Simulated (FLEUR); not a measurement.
Computed results, one entry a study.

```
! title: NiI2: parallel and opposed starts
! method: PBE with U = 6 eV on Ni d; all-electron FLAPW, Dirac cores, scalar-relativistic bands
! program: FLEUR MaX-R8.1
! settings of one run: kmax 3.6 1/bohr, gmax 10.8 1/bohr, muffin tin radii Ni: 2.48, I: 2.48 bohr, lmax Ni: [10, 8], I: [10, 8], hist occupations, smearing width 0.05 eV, mixer Anderson, mixing 0.05, max iterations 120, stop 0.0001 me/bohr³, collinear spin, 8×8×8 k-mesh, double counting FLL, mesh matched on, starting moments 2 0 0 μB
! cost: 3 runs, 6.3 min in all on 8 MPI ranks of AMD EPYC 9R45, shared host (the runs of this entry)
! notes: The run is spin-polarised, with a total moment of 2.00 μB a cell. Only 3 starts were tried; other patterns of signs, canted and longer-period orders were not.
! lowest state found: ferromagnetic (initial ferro +)
! largest site spin moment: 1.50 μB
! next finished state: antiferromagnetic, 8.64 meV a seeded atom higher
! spinless run over the lowest (under a U no clean measure of the moments): 1498 meV a seeded atom
CELL_PARAMETERS angstrom
1.96400 1.13392 6.60283
-1.96400 1.13392 6.60283
0.00000 -2.26783 6.60283
ATOMIC_POSITIONS crystal
Ni 0.00000 0.00000 0.00000
I 0.26046 0.26046 0.26046
I 0.73954 0.73954 0.73954
```

[Logs and program files are shortened in this print: banners, set-up blocks, solver, clock and traceback lines can be left out without a mark of their own.]

[Logs are printed without paths, hosts, clocks, repeated set-up lines and the standing remarks that a program may print on its own settings, such as how far it seeks lower states.]

[Hosts, paths, dates, database ids (printed as entryN), source tags and the programs' standing remarks are cut or masked in the printed files.]

[Where a cell is said to come from a database of computed structures, the database is the Materials Project.]
